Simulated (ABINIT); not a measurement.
# MgO (P6_3/mmc): a self-consistent loop beyond G0W0, cycle by cycle, part 3 of 3

Wanted: G0W0 and self-consistent gaps of MgO (P6_3/mmc), with the cost of the cycles.

ABINIT 10.8.3; LDA and many-body steps on it, plane waves. Known limits of the many-body steps: not at the basis limit; coarse k mesh.

So far. Step 10 (evGW, cycle 1): Against G0W0 in ABINIT (3×3×4 mesh, 227 bands, screening to 244.9 eV, Godby-Needs plasmon pole), the gap moves by +1.036 eV. Step 13 (evGW, cycle 2): Against the cycle before, the gap moves by +0.093 eV.

### 14. Screening, 3×3×4 mesh, 227 bands, screening to 244.9 eV

This step: RPA screening on LDA, plane waves, norm-conserving pseudopotentials.

run.abi reads:

```
acell 3*1.0 Angstrom
rprim 
  3.486377862706 0.000000000024 0.000000000000
  -1.743188931373 3.019291796283 0.000000000000
  0.000000000000 0.000000000000 4.178041220000
ntypat 2
znucl 12 8
natom 4
typat 1 1 2 2
xred 
  0.666666666667 0.333333333333 0.750000000000
  0.333333333333 0.666666666667 0.250000000000
  0.666666666667 0.333333333333 0.250000000000
  0.333333333333 0.666666666667 0.750000000000
pp_dirpath "pseudos"
pseudos "Mg.upf, O.upf"
ecut 38
ngkpt 3 3 4
nshiftk 1
shiftk 0 0 0
kptopt 1
chksymbreak 0
istwfk *1
occopt 1
irdwfk 1
optdriver 3
nband 227
ecuteps 9
inclvkb 2
awtr 1
symchi 1
gwcalctyp 10
mbpt_sciss 3.939 eV
nqptdm 1
qptdm 
  0 0 0
indata_prefix "in"
outdata_prefix "out"
tmpdata_prefix "tmp"
```

Started as:

```sh
$ OMP_NUM_THREADS=1 mpirun -n 8 abinit run.abi > log
```

Output:

```text
.Version 10.8.3 of ABINIT. v10.8.2 released Aug 2026.

 Symmetries : space group P6_3/m m c (#194); Bravais hP (primitive hexag.)
[... echo of the input left out ...]
== DATASET  1 ==================================================================
-   mpi_nproc: 8, omp_nthreads: 1 (-1 if OMP is not activated)

--- !DatasetInfo
iteration_state: {dtset: 1, }
dimensions: {natom: 4, nkpt: 9, mband: 227, nsppol: 1, nspinor: 1, nspden: 1, mpw: 3333, }
cutoff_energies: {ecut:  38.0, pawecutdg:  -1.0, }
[...]
[... chi0 elements left out ...]
 For q-point:  0.000010 0.000020 0.000030
  dielectric constant =   2.4422
  dielectric constant without local fields =   2.5983

  Average fulfillment of the sum rule on Im[epsilon] for q-point    1 :     82.13  [%]
[... wings left out ...]
== END DATASET(S) ==============================================================
================================================================================

 -outvars: echo values of variables after computation  --------
           etotal      0.0000000000E+00
            nband         227
             nkpt           9
          spgroup         194
 [... the other variables as echoed above ...]

 Calculation completed.
```

The job ended after 8.3 s (8 MPI ranks of Arm Neoverse V2, shared host; peak memory 1.6 GiB).

Numbers from this step:

* ε∞ with local fields, on this mesh, along the program's q direction: 2.442
* the same without local fields: 2.598
* plasma frequency: 31.67 eV
* plane waves in the screening matrix: 377

This screening uses the functional's bands under a rigid shift, the mean opening of the cycle before.

### 15. Screening, 3×3×4 mesh, 227 bands, screening to 244.9 eV

This step: RPA screening on LDA from quasiparticle energies, plane waves, norm-conserving pseudopotentials.

run.abi: that of step 14 with these lines changed.

```diff
@@ -31,7 +31,14 @@
 symchi 1
+irdqps 1
 gwcalctyp 10
-mbpt_sciss 3.939 eV
-nqptdm 1
+nqptdm 8
 qptdm 
-  0 0 0
+  0.3333333333 0.0000000000 0.0000000000
+  0.3333333333 0.3333333333 0.0000000000
+  0.0000000000 0.0000000000 0.2500000000
+  0.3333333333 0.0000000000 0.2500000000
+  0.3333333333 0.3333333333 0.2500000000
+  0.0000000000 0.0000000000 0.5000000000
+  0.3333333333 0.0000000000 0.5000000000
+  0.3333333333 0.3333333333 0.5000000000
 indata_prefix "in"
```

mrgscr.stdin reads:

```
2
merged
q0_SCR
out_SCR
1
```

Started as:

```sh
$ OMP_NUM_THREADS=1 mpirun -n 8 abinit run.abi > log; mrgscr < mrgscr.stdin
```

Output:

```text
.Version 10.8.3 of ABINIT. v10.8.2 released Aug 2026.

 Symmetries : space group P6_3/m m c (#194); Bravais hP (primitive hexag.)
[... echo of the input left out ...]
== DATASET  1 ==================================================================
-   mpi_nproc: 8, omp_nthreads: 1 (-1 if OMP is not activated)

--- !DatasetInfo
iteration_state: {dtset: 1, }
dimensions: {natom: 4, nkpt: 9, mband: 227, nsppol: 1, nspinor: 1, nspden: 1, mpw: 3333, }
cutoff_energies: {ecut:  38.0, pawecutdg:  -1.0, }
[...]
q-point number  1        q = ( 0.333333, 0.000000, 0.000000) [r.l.u.]
--------------------------------------------------------------------------------
[... chi0 elements left out ...]
  Average fulfillment of the sum rule on Im[epsilon] for q-point    2 :     87.83  [%]

--------------------------------------------------------------------------------
  q-point number  2        q = ( 0.333333, 0.333333, 0.000000) [r.l.u.]
--------------------------------------------------------------------------------
[... chi0 elements left out ...]
  Average fulfillment of the sum rule on Im[epsilon] for q-point    3 :     84.98  [%]

 [... 6 further q-points ...]
```

Run time: 34 s. Hardware: 8 MPI ranks; peak memory 1.7 GiB.

Numbers from this step:

| Property | Result |
| --- | --- |
| plasma frequency | 31.67 eV |
| plane waves in the screening matrix | 377 |

This screening reads the quasiparticle levels of the cycle before.

### 16. evGW, cycle 3

This step: evGW on LDA, plane waves, norm-conserving pseudopotentials.

run.abi: that of step 15 with these lines changed.

```diff
@@ -25,12 +25,10 @@
 irdwfk 1
-optdriver 3
+optdriver 4
 nband 227
-ecuteps 9
-inclvkb 2
-awtr 1
-symchi 1
-irdqps 1
 gwcalctyp 10
-nqptdm 8
-qptdm 
+ecutsigx 38
+symsigma 1
+nkptgw 9
+kptgw 
+  0.0000000000 0.0000000000 0.0000000000
   0.3333333333 0.0000000000 0.0000000000
@@ -43,2 +41,16 @@
   0.3333333333 0.3333333333 0.5000000000
+bdgw 
+  11 32
+  11 32
+  11 32
+  11 32
+  11 32
+  11 32
+  11 32
+  11 32
+  11 32
+ecuteps 9
+irdscr 1
+ppmodel 1
+irdqps 1
 indata_prefix "in"
```

Started as:

```sh
$ OMP_NUM_THREADS=1 mpirun -n 8 abinit run.abi > log
```

Output:

```text
.Version 10.8.3 of ABINIT. v10.8.2 released Aug 2026.

 Symmetries : space group P6_3/m m c (#194); Bravais hP (primitive hexag.)
[... echo of the input left out ...]
== DATASET  1 ==================================================================
-   mpi_nproc: 8, omp_nthreads: 1 (-1 if OMP is not activated)

--- !DatasetInfo
iteration_state: {dtset: 1, }
dimensions: {natom: 4, nkpt: 9, mband: 227, nsppol: 1, nspinor: 1, nspden: 1, mpw: 3333, }
cutoff_energies: {ecut:  38.0, pawecutdg:  -1.0, }
[...]
.  kptgw no:  3; Maximum DeltaE = (   0.008   0.001) for band index: 22
[...]
.  kptgw no:  8; Maximum DeltaE = (   0.006   0.000) for band index: 19
.  kptgw no:  9; Maximum DeltaE = (   0.005   0.000) for band index: 21

== END DATASET(S) ==============================================================
================================================================================

 -outvars: echo values of variables after computation  --------
           etotal      0.0000000000E+00
            nband         227
             nkpt           9
          spgroup         194
 [... the other variables as echoed above ...]

 Calculation completed.
```

Wall time 7.7 min (8 MPI ranks); peak memory 3.4 GiB.

This step gave:

- quasiparticle gap on the mesh: 6.921 eV
- gap of the density functional on the mesh: 3.366 eV
- k of the valence top: 0, 0, 0
- k of the conduction bottom: 0, 0, 0
- least direct quasiparticle gap on the computed points: 6.921 eV

Against the cycle before, the gap moves by +0.012 eV.

### 17. Side by side

Times are wall times on 8 MPI ranks of Arm Neoverse V2, shared host, good to a factor of about two. A run's time includes the screening step that it read.

```
           run   mesh  bands  screening cutoff (eV)  DFT gap (eV)  gap on the mesh (eV)  direct (eV)  ε∞ used     time
          G0W0  3×3×4    227                  244.9         3.366                 5.780        5.780     2.99     64 s
evGW0, cycle 1  3×3×4    227                  244.9         3.366                 6.291        6.291     2.99  8.6 min
evGW0, cycle 2  3×3×4    227                  244.9         3.366                 6.152        6.152     2.99  8.6 min
evGW0, cycle 3  3×3×4    227                  244.9         3.366                 6.154        6.154     2.99  8.5 min
 evGW, cycle 1  3×3×4    227                  244.9         3.366                 6.816        6.816     2.52  8.5 min
 evGW, cycle 2  3×3×4    227                  244.9         3.366                 6.909        6.909     2.45  8.4 min
 evGW, cycle 3  3×3×4    227                  244.9         3.366                 6.921        6.921     2.44  8.4 min
```

### 18. Outcome

```
G0W0           : 5.780 eV
evGW0, cycle 1 : 6.291 eV
evGW0, cycle 2 : 6.152 eV
evGW0, cycle 3 : 6.154 eV
evGW, cycle 1  : 6.816 eV
evGW, cycle 2  : 6.909 eV
evGW, cycle 3  : 6.921 eV
known limits   : not at the basis limit; coarse k mesh
```

In words: Only the bands that the input lists are updated; the others, empty or deep, keep the functional's energies or take a rigid shift. The evGW loop starts from the last levels of evGW0, so its cycles and time come on top of those. evGW0 ends at 6.15 eV, +0.37 eV from G0W0, after 3 cycles that took 23 min beside the first screening; the last moved the gap by 0.002 eV. evGW ends at 6.92 eV, +1.14 eV from G0W0, after 3 cycles that took 25 min beside the first screening; the last moved the gap by 0.012 eV. The first cycle of evGW0 takes the full correction, without the factor Z, so it overshoots the one-shot value. Bands and cutoff are finite, so the gap is not at the basis limit. The miss can reach some tenths of an eV and take either sign; the mesh is an error of its own. The 3×3×4 mesh is coarse for this cell, which bears on the long-range parts of exchange and screening. In the updated screening the q = 0 part is built from Kohn-Sham bands under a rigid shift, the other q from the quasiparticle levels.

[Paths, hosts, dates, memory and timing lines, banners, echoed tables and standing remarks are left out of the program output.]

[Logs are printed without paths, hosts, clocks, repeated set-up lines and the standing remarks that a program may print on its own settings, such as how far it seeks lower states.]

[Runs of the session that timed out or met a known fault of the program may be left out.]

[Hosts, paths, dates, database ids (printed as entryN), source tags and the programs' standing remarks are cut or masked in the printed files.]

[G0W0 gaps are taken among the corrected bands and points alone; a level outside them can change the order at an edge.]

[Where the unnamed code stands beside ABINIT at settings called matched, ABINIT's density can come from a denser mesh and the files from another edition; pairs whose starting gaps differed by over 0.03 eV were left out, so agreement reads better than it is.]
